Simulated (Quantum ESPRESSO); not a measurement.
```
! title: The (111) face of fcc Ca (6-atom slab): surface electronic structure
! method: DFT, PBEsol, plane waves, ultrasoft GBRV pseudopotentials, scalar-relativistic
! program: Quantum ESPRESSO 7.5
! settings of one run: cutoff 544.2 eV, 12×12×1 k-mesh, fd occupations, smearing width 0.05 eV, gbrv-pbesol-1.5, 44 bands, spectral half width 0.08 eV, supercell matrix ([1, 0, 0], [0, 1, 0], [0, 0, 1]), weights of the smooth orbitals' plane-wave coefficients, renormalised
! work function: 2.87 eV
! states held at the top: 0.67 eV at M (44 % on each face); 0.67 eV at M (46 % on each face); 1.31 eV at K (42 % on each face); 1.35 eV at K (39 % on each face)
CELL_PARAMETERS angstrom
3.95160 0.00000 0.00000
1.97580 3.42218 0.00000
0.00000 0.00000 32.13232
ATOMIC_POSITIONS crystal
Ca 0.00000 0.00000 0.73965
Ca 0.33333 0.33333 0.64641
Ca 0.66667 0.66667 0.55021
Ca 0.00000 0.00000 0.44979
Ca 0.33333 0.33333 0.35359
Ca 0.66667 0.66667 0.26035
```

Measured cost of this study's runs, whether or not they are used above (PBEsol, Ca, 6 atoms, cutoff 544.2 eV), on shared hosts:

| program | run | k-mesh | hardware | wall time |
| --- | --- | --- | --- | --- |
| Quantum ESPRESSO's pw.x | relaxation of atoms | 12×12×1 | 4 MPI ranks of Intel Xeon 6975P-C (Granite Rapids) | 11 min |
| Quantum ESPRESSO's pw.x | SCF | 12×12×1 | 4 MPI ranks of Intel Xeon 6975P-C (Granite Rapids) | 71 s |
| Quantum ESPRESSO's pp.x and average.x | post-processing | 12×12×1 | 1 thread of Intel Xeon 6975P-C (Granite Rapids) | 3.5 s |
| Quantum ESPRESSO's pw.x | bands at fixed density | – | 4 MPI ranks of Intel Xeon 6975P-C (Granite Rapids) | 95 s |

Each time is that of one step. Some steps read the files of earlier runs, which need not all be listed here.

[Logs are printed without paths, hosts, clocks, repeated set-up lines and the standing remarks that a program may print on its own settings, such as how far it seeks lower states.]

[Hosts, paths, dates, database ids (printed as entryN), source tags and the programs' standing remarks are cut or masked in the printed files.]

[Maps of the electrostatic potential energy from the unnamed code leave out the sawtooth potential of an applied field or a dipole correction, so their vacuum need not be flat; work functions include it.]
